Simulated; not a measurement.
**N_F in LiF (Fm-3m), charge +1**

How does the lattice of LiF (Fm-3m) respond to N_F at charge +1, and which states lie at the filling edge? The model is a cell of 54 host atoms with 1 F taken out and 1 N put in.

Main program and level: unnamed code; plane-wave PAW DFT, PBEsol; relaxation and single points of a defect supercell at fixed charge in a uniform background.

**1. The starting structure**

The cell holds 54 atoms: 27 Li, 26 F and 1 N. Cell: a = 8.499 Å, b = 8.499 Å, c = 8.499 Å, α = 60.0°, β = 60.0°, γ = 60.0°. It derives from LiF (space group Fm-3m). Nearest the centre at fractional (0.500, 0.500, 0.500): N28 at 0.00 Å, Li29 at 2.00 Å, Li35 at 2.00 Å, Li51 at 2.00 Å, Li47 at 2.00 Å, Li45 at 2.00 Å, Li33 at 2.00 Å, F12 at 2.83 Å. The cell carries charge +1.

Screening for the image-charge correction: ε∞ = 2.09, ε0 = 9.46, from a response run on this crystal (DFPT, PBEsol) at that run's own cell.

The cell's shortest repeat is 8.5 Å.

The total moment is held at 1 μB.

**2. Geometry, PBEsol**

Each atom starts 0.05 Å or so off its site in a random direction: a symmetric start keeps its symmetry, and would miss off-centre moves and Jahn–Teller distortions. Forces are taken at one point at (¼, ¼, ¼). The cell holds 1 electron fewer than the neutral one, with a uniform background that keeps it neutral on the whole. The electron count is odd, so at least one spin is unpaired; this run locks the moment at 1 μB.

Contents of qp1_M1.relax/input.yaml:

```yaml
crystal:
  lattice:
    - [0.0, 6.00988155, 6.00988155]
    - [6.00988155, 0.0, 6.00988155]
    - [6.00988155, 6.00988155, 0.0]
  atoms:
    - { symbol: Li, position: [0.0, 0.0, 0.0] }
    - { symbol: F, position: [0.16666667, 0.16666667, 0.16666667] }
    - { symbol: Li, position: [0.0, 0.0, 0.33333333] }
    - { symbol: F, position: [0.16666667, 0.16666667, 0.5] }
    - { symbol: Li, position: [0.0, 0.0, 0.66666667] }
    - { symbol: F, position: [0.16666667, 0.16666667, 0.83333333] }
    - { symbol: Li, position: [0.0, 0.33333333, 0.0] }
    - { symbol: F, position: [0.16666667, 0.5, 0.16666667] }
    - { symbol: Li, position: [0.0, 0.33333333, 0.33333333] }
    - { symbol: F, position: [0.16666667, 0.5, 0.5] }
    - { symbol: Li, position: [0.0, 0.33333333, 0.66666667] }
    - { symbol: F, position: [0.16666667, 0.5, 0.83333333] }
    - { symbol: Li, position: [0.0, 0.66666667, 0.0] }
    - { symbol: F, position: [0.16666667, 0.83333333, 0.16666667] }
    - { symbol: Li, position: [0.0, 0.66666667, 0.33333333] }
    - { symbol: F, position: [0.16666667, 0.83333333, 0.5] }
    - { symbol: Li, position: [0.0, 0.66666667, 0.66666667] }
    - { symbol: F, position: [0.16666667, 0.83333333, 0.83333333] }
    - { symbol: Li, position: [0.33333333, 0.0, 0.0] }
    - { symbol: F, position: [0.5, 0.16666667, 0.16666667] }
    - { symbol: Li, position: [0.33333333, 0.0, 0.33333333] }
    - { symbol: F, position: [0.5, 0.16666667, 0.5] }
    - { symbol: Li, position: [0.33333333, 0.0, 0.66666667] }
    - { symbol: F, position: [0.5, 0.16666667, 0.83333333] }
    - { symbol: Li, position: [0.33333333, 0.33333333, 0.0] }
    - { symbol: F, position: [0.5, 0.5, 0.16666667] }
    - { symbol: Li, position: [0.33333333, 0.33333333, 0.33333333] }
    - { symbol: "N", position: [0.5, 0.5, 0.5] }
    - { symbol: Li, position: [0.33333333, 0.33333333, 0.66666667] }
    - { symbol: F, position: [0.5, 0.5, 0.83333333] }
    - { symbol: Li, position: [0.33333333, 0.66666667, 0.0] }
    - { symbol: F, position: [0.5, 0.83333333, 0.16666667] }
    - { symbol: Li, position: [0.33333333, 0.66666667, 0.33333333] }
    - { symbol: F, position: [0.5, 0.83333333, 0.5] }
    - { symbol: Li, position: [0.33333333, 0.66666667, 0.66666667] }
    - { symbol: F, position: [0.5, 0.83333333, 0.83333333] }
    - { symbol: Li, position: [0.66666667, 0.0, 0.0] }
    - { symbol: F, position: [0.83333333, 0.16666667, 0.16666667] }
    - { symbol: Li, position: [0.66666667, 0.0, 0.33333333] }
    - { symbol: F, position: [0.83333333, 0.16666667, 0.5] }
    - { symbol: Li, position: [0.66666667, 0.0, 0.66666667] }
    - { symbol: F, position: [0.83333333, 0.16666667, 0.83333333] }
    - { symbol: Li, position: [0.66666667, 0.33333333, 0.0] }
    - { symbol: F, position: [0.83333333, 0.5, 0.16666667] }
    - { symbol: Li, position: [0.66666667, 0.33333333, 0.33333333] }
    - { symbol: F, position: [0.83333333, 0.5, 0.5] }
    - { symbol: Li, position: [0.66666667, 0.33333333, 0.66666667] }
    - { symbol: F, position: [0.83333333, 0.5, 0.83333333] }
    - { symbol: Li, position: [0.66666667, 0.66666667, 0.0] }
    - { symbol: F, position: [0.83333333, 0.83333333, 0.16666667] }
    - { symbol: Li, position: [0.66666667, 0.66666667, 0.33333333] }
    - { symbol: F, position: [0.83333333, 0.83333333, 0.5] }
    - { symbol: Li, position: [0.66666667, 0.66666667, 0.66666667] }
    - { symbol: F, position: [0.83333333, 0.83333333, 0.83333333] }
  host:
    repeats: [3, 3, 3]
    atoms:
      - { symbol: Li, position: [0.0, 0.0, 0.0] }
      - { symbol: F, position: [0.5, 0.5, 0.5] }
total_charge: 1
basis:
  ecutwfc: 420
  xc_grid: 2
hamiltonian:
  xc: pbesol
  pseudopotentials: { kind: paw, paw: { folder: soft_1 }, xc_functional: pbe }
kpoints:
  mp_grid: { grid: [1, 1, 1], shift: [0.25, 0.25, 0.25] }
magnetization:
  spin_polarized: true
  initial_magnetization: 1
  spin_locking: { lock_magnetization: hard }
scf:
  occupations: { method: fixed }
  max_iter: 60
output:
  forces: true
  charged_corrections:
    epsilon: 2.09
    static_epsilon: 9.46
    defect_position: [0.5, 0.5, 0.5]
relax:
  f_tol: 0.02
  max_steps: 80
  random_displacement: { amplitude: 0.05, seed: 1665 }
checkpoint:
  write: "../qp1_M1.relax.run"
  compress: false
  write_wavefunctions: true
  write_every: 100000
```

Command:

```bash
dft run input.yaml --threads 4 --pin off --max-ram 7536MiB --backend cpu --events-out ev --progress --plain --runs-dir out
```

Numbers of over 12 decimals in the logs are rounded to 6 here.

The log of the run:

```text
[... repeated set-up lines and file paths are left out, and long positions are rounded to six places ...]
Engine: dft, aarch64-unknown-linux-gnu
Pseudopotentials: kind: paw
Pseudopotential: Li, paw, valence charge 3, recommended cutoff 420 eV (normal), soft_1/Li.paw
Pseudopotential: F, paw, valence charge 7, recommended cutoff 420 eV (normal), soft_1/F.paw
Pseudopotential: N, paw, valence charge 5, recommended cutoff 420 eV (normal), soft_1/N.paw
Functional definition: PBEsol
  exchange = pbesol_x
  correlation = pbesol_c
Crystal: 54 atoms, lattice volume = 434.138 Å³
Basis set: ecut = 420 eV, 8441 PW (Γ), exchange–correlation on 120×120×120 points (8 copies of the dense FFT grid, shifted against one another)
Bands: 188, of which v1, the nominal top of the filled ones, is band 134 counted from 1 (133 counted from 0)
Symmetry: 1 space group operations
k-points: 1
Non-local potential: Li, projectors of the file, l = 0: 3, l = 1: 2, l = 2: 1
Non-local potential: F, projectors of the file, l = 0: 2, l = 1: 2, l = 2: 1
Non-local potential: N, projectors of the file, l = 0: 2, l = 1: 2, l = 2: 1
PAW form: soft (Blöchl's): semilocal exchange-correlation on the pseudo side does not see the compensation charge
PAW frozen core: F, regenerated for the run's functional, and the local potential with it (the file was generated under x = pbe(κ = 0.804, μ = 0.219515), c = pbe(β = 0.066725))
PAW frozen core: N, regenerated for the run's functional, and the local potential with it (the file was generated under x = pbe(κ = 0.804, μ = 0.219515), c = pbe(β = 0.066725))
PAW one-centre angular grid: Li, 110 points (default); XC on 64 Gauss nodes
PAW one-centre angular grid: F, 110 points (default); XC on 64 Gauss nodes
PAW one-centre angular grid: N, 110 points (default); XC on 64 Gauss nodes
Initial density: superposition of atomic densities (chi_scale 0.1, normalization cell, long waves kept (reshape's long-wave potential 0.30 eV rms))
Starting moments: Σ|m| = 1 μB on 54 of 54 sites
Initial wavefunctions: pseudopotential atomic-orbital guess
Functional: x = pbesol(κ = 0.804, μ = 0.123457), c = pbesol(β = 0.046)
SCF iter   1: F=—  HF=-26752.364270 eV  |F-HF|=—  |Δ(HF+E_count)|=         —  Δρ=5.37e-2 (↑4.79e-2 ↓5.37e-2)  dr2=6.64e1  dr2_m=1.49e-1  M=1.000 μB ∫|m|=1.019 μB  β_m=0.30  ethr=3.10e-3  ⟨swp⟩=4.0  Hψ=1189  notcnv=0  defer=96
preconditioner: auto → Resta (q_TF=auto, 2.516 Å⁻¹)  ε∞=2.8  [insulator: Δε(μ)=0.031 eV  Ē_g=19.409 eV  n_scr=112 (ndim 8)  ℏωp=26.0 eV  f_vac=0.000  ε∞_Penn≈2.8]
spin=Collinear: Resta preconditioning applied to the charge; magnetization (m = ρ↑ − ρ↓) channel mixes plain (no charge-response kernel on spin).
SCF iter   2: F=—  HF=-26750.024196 eV  |F-HF|=—  |Δ(HF+E_count)|=    2.34e0  Δρ=3.97e-2 (↑2.89e-2 ↓3.97e-2)  dr2=1.38e1  dr2_m=5.95e-1  M=1.000 μB ∫|m|=1.069 μB  β_m=0.27  ethr=3.10e-3  ⟨swp⟩=3.5  Hψ=614  notcnv=0  defer=104
SCF iter   3: F=—  HF=-26749.361111 eV  |F-HF|=—  |Δ(HF+E_count)|=   6.63e-1  Δρ=3.18e-2 (↑2.55e-2 ↓3.18e-2)  dr2=7.51e0  dr2_m=4.27e-1  M=1.000 μB ∫|m|=1.061 μB  β_m=0.47  ethr=3.10e-3  ⟨swp⟩=2.0  Hψ=557  notcnv=0  defer=105
SCF iter   4: F=—  HF=-26750.325087 eV  |F-HF|=—  |Δ(HF+E_count)|=   9.64e-1  Δρ=2.59e-2 (↑2.49e-2 ↓2.59e-2)  dr2=4.59e0  dr2_m=1.63e-1  M=1.000 μB ∫|m|=1.115 μB  β_m=0.43  ethr=2.81e-3  ⟨swp⟩=2.0  Hψ=557  notcnv=0  defer=105
SCF iter   5: F=—  HF=-26751.524090 eV  |F-HF|=—  |Δ(HF+E_count)|=    1.20e0  Δρ=3.36e-2 (↑3.34e-2 ↓3.36e-2)  dr2=2.89e1  dr2_m=4.70e-3  M=1.000 μB ∫|m|=1.078 μB  β_m=0.36  ethr=1.72e-3  ⟨swp⟩=2.0  Hψ=557  notcnv=0  defer=105  recentre
SCF iter   6: F=—  HF=-26750.494507 eV  |F-HF|=—  |Δ(HF+E_count)|=    1.03e0  Δρ=2.10e-2 (↑2.02e-2 ↓2.10e-2)  dr2=2.83e0  dr2_m=7.69e-3  M=1.000 μB ∫|m|=1.139 μB  β_m=0.38  ethr=1.72e-3  ⟨swp⟩=2.5  Hψ=446  notcnv=0  defer=105
SCF iter   7: F=—  HF=-26750.233593 eV  |F-HF|=—  |Δ(HF+E_count)|=   2.61e-1  Δρ=1.71e-2 (↑1.60e-2 ↓1.71e-2)  dr2=1.87e0  dr2_m=1.39e-2  M=1.000 μB ∫|m|=1.260 μB  β_m=0.54  ethr=1.06e-3  ⟨swp⟩=2.0  Hψ=395  notcnv=0  defer=102
SCF iter   8: F=—  HF=-26750.021546 eV  |F-HF|=—  |Δ(HF+E_count)|=   2.12e-1  Δρ=1.44e-2 (↑1.44e-2 ↓1.20e-2)  dr2=3.03e-1  dr2_m=6.47e-1  M=1.000 μB ∫|m|=1.847 μB  β_m=0.77  ethr=7.00e-4  ⟨swp⟩=2.0  Hψ=444  notcnv=0  defer=105
SCF iter   9: F=—  HF=-26750.186875 eV  |F-HF|=—  |Δ(HF+E_count)|=   1.65e-1  Δρ=1.27e-2 (↑1.27e-2 ↓9.84e-3)  dr2=3.42e-1  dr2_m=4.61e-1  M=1.000 μB ∫|m|=1.865 μB  β_m=0.88  ethr=1.14e-4  ⟨swp⟩=2.0  Hψ=556  notcnv=0  defer=104
SCF iter  10: F=—  HF=-26750.347632 eV  |F-HF|=—  |Δ(HF+E_count)|=   1.61e-1  Δρ=1.26e-2 (↑1.26e-2 ↓9.43e-3)  dr2=6.29e-1  dr2_m=2.85e-1  M=1.000 μB ∫|m|=1.819 μB  β_m=0.67  ethr=1.14e-4  ⟨swp⟩=2.0  Hψ=445  notcnv=0  defer=105
SCF iter  11: F=—  HF=-26750.349001 eV  |F-HF|=—  |Δ(HF+E_count)|=   1.37e-3  Δρ=9.65e-3 (↑9.65e-3 ↓6.61e-3)  dr2=2.21e-1  dr2_m=2.22e-1  M=1.000 μB ∫|m|=1.866 μB  β_m=0.24  ethr=1.14e-4  ⟨swp⟩=2.0  Hψ=445  notcnv=0  defer=105
SCF iter  12: F=—  HF=-26750.393352 eV  |F-HF|=—  |Δ(HF+E_count)|=   4.44e-2  Δρ=6.75e-3 (↑6.75e-3 ↓5.11e-3)  dr2=8.94e-2  dr2_m=1.26e-1  M=1.000 μB ∫|m|=1.885 μB  β_m=0.33  ethr=8.27e-5  ⟨swp⟩=2.0  Hψ=556  notcnv=0  defer=105
SCF iter  13: F=—  HF=-26750.441948 eV  |F-HF|=—  |Δ(HF+E_count)|=   4.86e-2  Δρ=4.04e-3 (↑4.04e-3 ↓3.14e-3)  dr2=2.76e-2  dr2_m=4.52e-2  M=1.000 μB ∫|m|=1.908 μB  β_m=0.83  ethr=3.35e-5  ⟨swp⟩=2.0  Hψ=445  notcnv=0  defer=105
SCF iter  14: F=—  HF=-26750.476944 eV  |F-HF|=—  |Δ(HF+E_count)|=   3.50e-2  Δρ=1.88e-3 (↑1.88e-3 ↓1.18e-3)  dr2=3.18e-2  dr2_m=1.86e-3  M=1.000 μB ∫|m|=1.957 μB  β_m=0.75  ethr=1.04e-5  ⟨swp⟩=3.0  Hψ=585  notcnv=0  defer=105
SCF iter  15: F=—  HF=-26750.472047 eV  |F-HF|=—  |Δ(HF+E_count)|=   4.90e-3  Δρ=9.05e-4 (↑9.05e-4 ↓8.35e-4)  dr2=6.32e-3  dr2_m=8.31e-4  M=1.000 μB ∫|m|=1.944 μB  β_m=0.59  ethr=1.04e-5  ⟨swp⟩=2.5  Hψ=545  notcnv=0  defer=105
SCF iter  16: F=—  HF=-26750.471814 eV  |F-HF|=—  |Δ(HF+E_count)|=   2.33e-4  Δρ=2.98e-4 (↑2.98e-4 ↓2.57e-4)  dr2=5.48e-4  dr2_m=1.06e-4  M=1.000 μB ∫|m|=1.940 μB  β_m=0.75  ethr=2.37e-6  ⟨swp⟩=2.0  Hψ=466  notcnv=0  defer=105
SCF iter  17: F=—  HF=-26750.471788 eV  |F-HF|=—  |Δ(HF+E_count)|=   2.60e-5  Δρ=1.55e-4 (↑1.55e-4 ↓1.07e-4)  dr2=1.63e-4  dr2_m=1.42e-5  M=1.000 μB ∫|m|=1.939 μB  β_m=0.67  ethr=2.05e-7  ⟨swp⟩=2.0  Hψ=488  notcnv=0  defer=105
SCF iter  18: F=—  HF=-26750.471764 eV  |F-HF|=—  |Δ(HF+E_count)|=   2.41e-5  Δρ=5.08e-5 (↑4.78e-5 ↓5.08e-5)  dr2=1.01e-5  dr2_m=6.90e-6  M=1.000 μB ∫|m|=1.939 μB  β_m=0.81  ethr=6.09e-8  ⟨swp⟩=2.0  Hψ=484  notcnv=0  defer=105
[...]
SCF iter   5: F=—  HF=-26751.571744 eV  |F-HF|=—  |Δ(HF+E_count)|=   5.63e-4  Δρ=2.35e-5 (↑2.29e-5 ↓2.35e-5)  dr2=2.76e-6  dr2_m=9.06e-7  M=1.000 μB ∫|m|=1.920 μB  β_m=0.72  ethr=6.99e-9  ⟨swp⟩=2.0  Hψ=472  notcnv=0  defer=96
SCF iter   6: F=—  HF=-26751.571746 eV  |F-HF|=—  |Δ(HF+E_count)|=   2.68e-6  Δρ=1.60e-5 (↑1.43e-5 ↓1.60e-5)  dr2=3.33e-7  dr2_m=7.85e-7  M=1.000 μB ∫|m|=1.920 μB  β_m=0.86  ethr=1.04e-9  ⟨swp⟩=2.0  Hψ=539  notcnv=0  defer=96
SCF iter   7: F=—  HF=-26751.571748 eV  |F-HF|=—  |Δ(HF+E_count)|=   1.33e-6  Δρ=1.46e-5 (↑1.44e-5 ↓1.46e-5)  dr2=1.80e-7  dr2_m=7.66e-7  M=1.000 μB ∫|m|=1.920 μB  β_m=0.93  ethr=3.75e-11  ⟨swp⟩=4.0  Hψ=912  notcnv=0
SCF iter   8: F=—  HF=-26751.571749 eV  |F-HF|=—  |Δ(HF+E_count)|=   1.48e-6  Δρ=1.40e-5 (↑1.40e-5 ↓1.33e-5)  dr2=3.08e-8  dr2_m=7.30e-7  M=1.000 μB ∫|m|=1.920 μB  β_m=0.96  ethr=3.75e-11  ⟨swp⟩=4.0  Hψ=1001  notcnv=0
SCF iter   9: F=—  HF=-26751.571751 eV  |F-HF|=—  |Δ(HF+E_count)|=   1.61e-6  Δρ=1.36e-5 (↑1.31e-5 ↓1.36e-5)  dr2=4.00e-8  dr2_m=6.90e-7  M=1.000 μB ∫|m|=1.920 μB  β_m=0.98  ethr=1.15e-11  ⟨swp⟩=4.0  Hψ=972  notcnv=0
SCF iter  10: F=—  HF=-26751.571755 eV  |F-HF|=—  |Δ(HF+E_count)|=   4.63e-6  Δρ=1.28e-5 (↑1.17e-5 ↓1.28e-5)  dr2=6.66e-8  dr2_m=5.80e-7  M=1.000 μB ∫|m|=1.920 μB  β_m=0.26  ethr=1.15e-11  ⟨swp⟩=4.0  Hψ=1048  notcnv=0
SCF iter  11: F=—  HF=-26751.571762 eV  |F-HF|=—  |Δ(HF+E_count)|=   6.55e-6  Δρ=1.05e-5 (↑1.02e-5 ↓1.05e-5)  dr2=1.51e-8  dr2_m=4.25e-7  M=1.000 μB ∫|m|=1.919 μB  β_m=0.24  ethr=1.15e-11  ⟨swp⟩=4.0  Hψ=1077  notcnv=0
SCF iter  12: F=—  HF=-26751.571770 eV  |F-HF|=—  |Δ(HF+E_count)|=   8.01e-6  Δρ=7.87e-6 (↑7.87e-6 ↓7.84e-6)  dr2=6.32e-9  dr2_m=2.42e-7  M=1.000 μB ∫|m|=1.919 μB  β_m=0.74  ethr=5.67e-12  ⟨swp⟩=5.0  Hψ=1083  notcnv=0
SCF iter  13: F=—  HF=-26751.571779 eV  |F-HF|=—  |Δ(HF+E_count)|=   9.40e-6  Δρ=7.63e-6 (↑7.05e-6 ↓7.63e-6)  dr2=1.40e-8  dr2_m=2.09e-7  M=1.000 μB ∫|m|=1.917 μB  β_m=0.87  ethr=2.37e-12  ⟨swp⟩=6.0  Hψ=1245  notcnv=0
iter 14 did not close the SCF: its close was put off for a magnetic moment that had not settled (scf_convergence_deferred on its scf_iter line)
SCF iter  14: F=-26751.571780 eV  HF=-26751.571780 eV  |F-HF|=3.86e-8  |Δ(HF+E_count)|=   1.61e-7  Δρ=3.73e-6 (↑3.63e-6 ↓3.73e-6)  dr2=1.03e-8  dr2_m=5.20e-8  M=1.000 μB ∫|m|=1.917 μB  β_m=0.94  ethr=2.37e-12  ⟨swp⟩=3.0  Hψ=812  notcnv=0
SCF iter  15: F=-26751.571780 eV  HF=-26751.571780 eV  |F-HF|=4.62e-8  |Δ(HF+E_count)|=   7.11e-8  Δρ=2.38e-6 (↑2.28e-6 ↓2.38e-6)  dr2=5.36e-8  dr2_m=1.80e-9  M=1.000 μB ∫|m|=1.917 μB  ethr=2.37e-12  ⟨swp⟩=1.0  Hψ=1092  notcnv=0
SCF 5 converged in 15 iterations: F = -26751.571780 eV  dr2 = 5.36e-8
relax step   5: F+E_penalty+E_count = -26751.57177961 eV  Δ(F+E_penalty+E_count) = -4.664e-3 eV  max|allowed force component| = 9.125e-3 eV/Å  Δτ_max = 0.0128 Å  (15 SCF iters, accepted)
NSCF: frozen V_eff on 1 k-points
the band table was solved once a step of the walk had ended and its energy, with any forces and stress, was formed, with the checks that follow a solve (1828 applications of the Hamiltonian). They found nothing against the state; [...]
SCF converged after 15 iterations
Stability checked in part: among states of this total moment the steps that led to this state did not find it unstable. No probe was made; neither looks for a lower state of another moment (fixed_total_moment; see scf.lower_state_search)
Magnetization: 1.0000 μB (134.0000 up, 133.0000 down)
Absolute magnetization: 1.9332 μB (∫|ρ↑−ρ↓|, with the PAW one-centre terms)
Spin contamination: 1.0032 ħ² per cell (⟨S²⟩ above its minimum at these occupations)
Per-site moments (μB) at R_I (Å): [(1.1036809137171626e-5, 0.815057), (-8.577412371874762e-5, 0.824691), (4.9748516880925084e-5, 0.823991), [... 51 left out ...]
Free energy (F): -26751.571780 eV
Harris-Foulkes:  -26751.571780 eV  (|F-HF|=4.62e-8)
Internal energy: -26751.571780 eV  (E = F + TS)
E sigma→0 (E₀):  -26751.571780 eV
Fermi energy:    1.559827 (↑ 1.232238, ↓ 1.559827) eV
--- Per-component energies (eV) ---
  E_band       = -3108.505377
  E_kinetic    = 5733.511620
  E_local      = -17178.159967  (includes V_loc(G=0)·N_el)
  E_nonlocal   = 1789.765087
  E_hartree    = 5929.773183
  E_xc         = -2288.752083
  E_vxc        = -2955.290772  (∫ρ·V_xc dr)
  E_paw        = -5887.064798  (= ΣΔE_a)
  E_vpaw       = -2357.896415  (= ΣTr[D̂ρ^β])
  E_aug_tail   = 0.026428  (compensation charges beyond the density's cutoff)
  E_ewald      = -14851.802858
  E_core_change = 1.131608  (= ΣΔE_core)
  E_smearing   = -0.000000  (= −TS)
  E_closure    = -0.000000  (closes the sum)
  E_deformation_potential = 15.827212  (in the stress; not in F)
  Σ components = -26751.571780   (vs F -26751.571780, Δ=0.00e0)
--- Forces (eV/Å), atoms counted from 1 ---
  atom   1  Li     0.00080992     0.00128225     0.00050776
  atom   2  F     -0.00225226    -0.00254462     0.00016512
  [... 7 atoms left out ...]
  atom  10  F     -0.00304146    -0.00184527     0.00049543
  [... 13 atoms left out ...]
  atom  24  F     -0.00112692    -0.00455086     0.00282666
  [... 3 atoms left out ...]
  atom  28  N     -0.00000138    -0.00506020    -0.00123614
  atom  29  Li    -0.00866549    -0.00407792    -0.00439174
  [... 2 atoms left out ...]
  atom  32  F     -0.00095755     0.00366046    -0.00429254
  atom  33  Li    -0.00024308    -0.00267674    -0.00122759
  [... 1 atom left out ...]
  atom  35  Li     0.00461906     0.00340998     0.00648715
  [... 9 atoms left out ...]
  atom  45  Li    -0.00433573    -0.00136439    -0.00626923
  [... 1 atom left out ...]
  atom  47  Li     0.00215901     0.00687484     0.00204595
  [... 3 atoms left out ...]
  atom  51  Li     0.00743540     0.00638474     0.00437536
  [... 3 atoms left out ...]
  max |Σ_I F_I| component: 7.41e-7 eV/Å
--- Charged-cell corrections in eV (Makov–Payne, q = +1.000 e, ε = 9.460) ---
  F (periodic)     = -26751.571780  (uncorrected; the corrections below are reported, never added to it)
  E_corr1          = +0.290309  (monopole, q²α_M/2εL)
  F Makov-Payne    = -26751.281470  (F + E_corr1; no measured alignment; for a localised charge, not one spread in a band: unchecked)
  no potential alignment in this run, which stands beside a crystal: run the host's input off dft write-host-input, and read the two finished runs by dft place-levels (neither reads a slab, a wire or a sheet, whose cell leaves a vacuum)
--- Band table (eV) ---
  k-point 0 ↑: bands = ["-39.1436", "-39.1351", "-39.1331", "-39.1281", [... 180 left out ...] "18.1406", "18.2229", "18.4120", "18.4144"]
  k-point 0 ↓: bands = ["-39.1381", "-39.1287", "-39.1266", "-39.1218", [... 180 left out ...] "18.1828", "18.2341", "18.4332", "18.4373"]
--- Relaxed structure (5 steps of the walk, 4 accepted, 0 SCFs on fresh bases) ---
  F+E_penalty+E_count = -26751.57177961 eV   max|allowed force component| = 9.125e-3 eV/Å
  atoms:
    - { symbol: Li, position: [-0.000311, 0.000509, -0.000235] }
    - { symbol: F, position: [0.166115, 0.166865, 0.166030] }
    [... 7 atoms left out ...]
    - { symbol: F, position: [0.169998, 0.500612, 0.499811] }
    [... 13 atoms left out ...]
    - { symbol: F, position: [0.499852, 0.170963, 0.829422] }
    [... 3 atoms left out ...]
    - { symbol: N, position: [0.499993, 0.500351, 0.499932] }
    - { symbol: Li, position: [0.317208, 0.318255, 0.681815] }
    [... 2 atoms left out ...]
    - { symbol: F, position: [0.499607, 0.830085, 0.170194] }
    - { symbol: Li, position: [0.316685, 0.682716, 0.317255] }
    [... 1 atom left out ...]
    - { symbol: Li, position: [0.317235, 0.683505, 0.682438] }
    [... 9 atoms left out ...]
    - { symbol: Li, position: [0.682148, 0.317530, 0.317089] }
    [... 1 atom left out ...]
    - { symbol: Li, position: [0.682861, 0.318132, 0.682361] }
    [... 3 atoms left out ...]
    - { symbol: Li, position: [0.682172, 0.682907, 0.317703] }
    [... 3 atoms left out ...]
```

Elapsed: 2 min, on 4 threads of Arm Neoverse V1, shared host; peak memory 1.2 GiB.

(Continued in part 2 of 2.)

[Logs are printed without paths, hosts, clocks, repeated set-up lines and the standing remarks that a program may print on its own settings, such as how far it seeks lower states.]

[Hosts, paths, dates, database ids (printed as entryN), source tags and the programs' standing remarks are cut or masked in the printed files.]

[A defect's name tells the site on which it was built; relaxed atoms can leave that site.]

[For some hosts the program warned that the k-mesh of the response run may be too coarse for force constants and the static dielectric constant; such warnings are not shown here.]
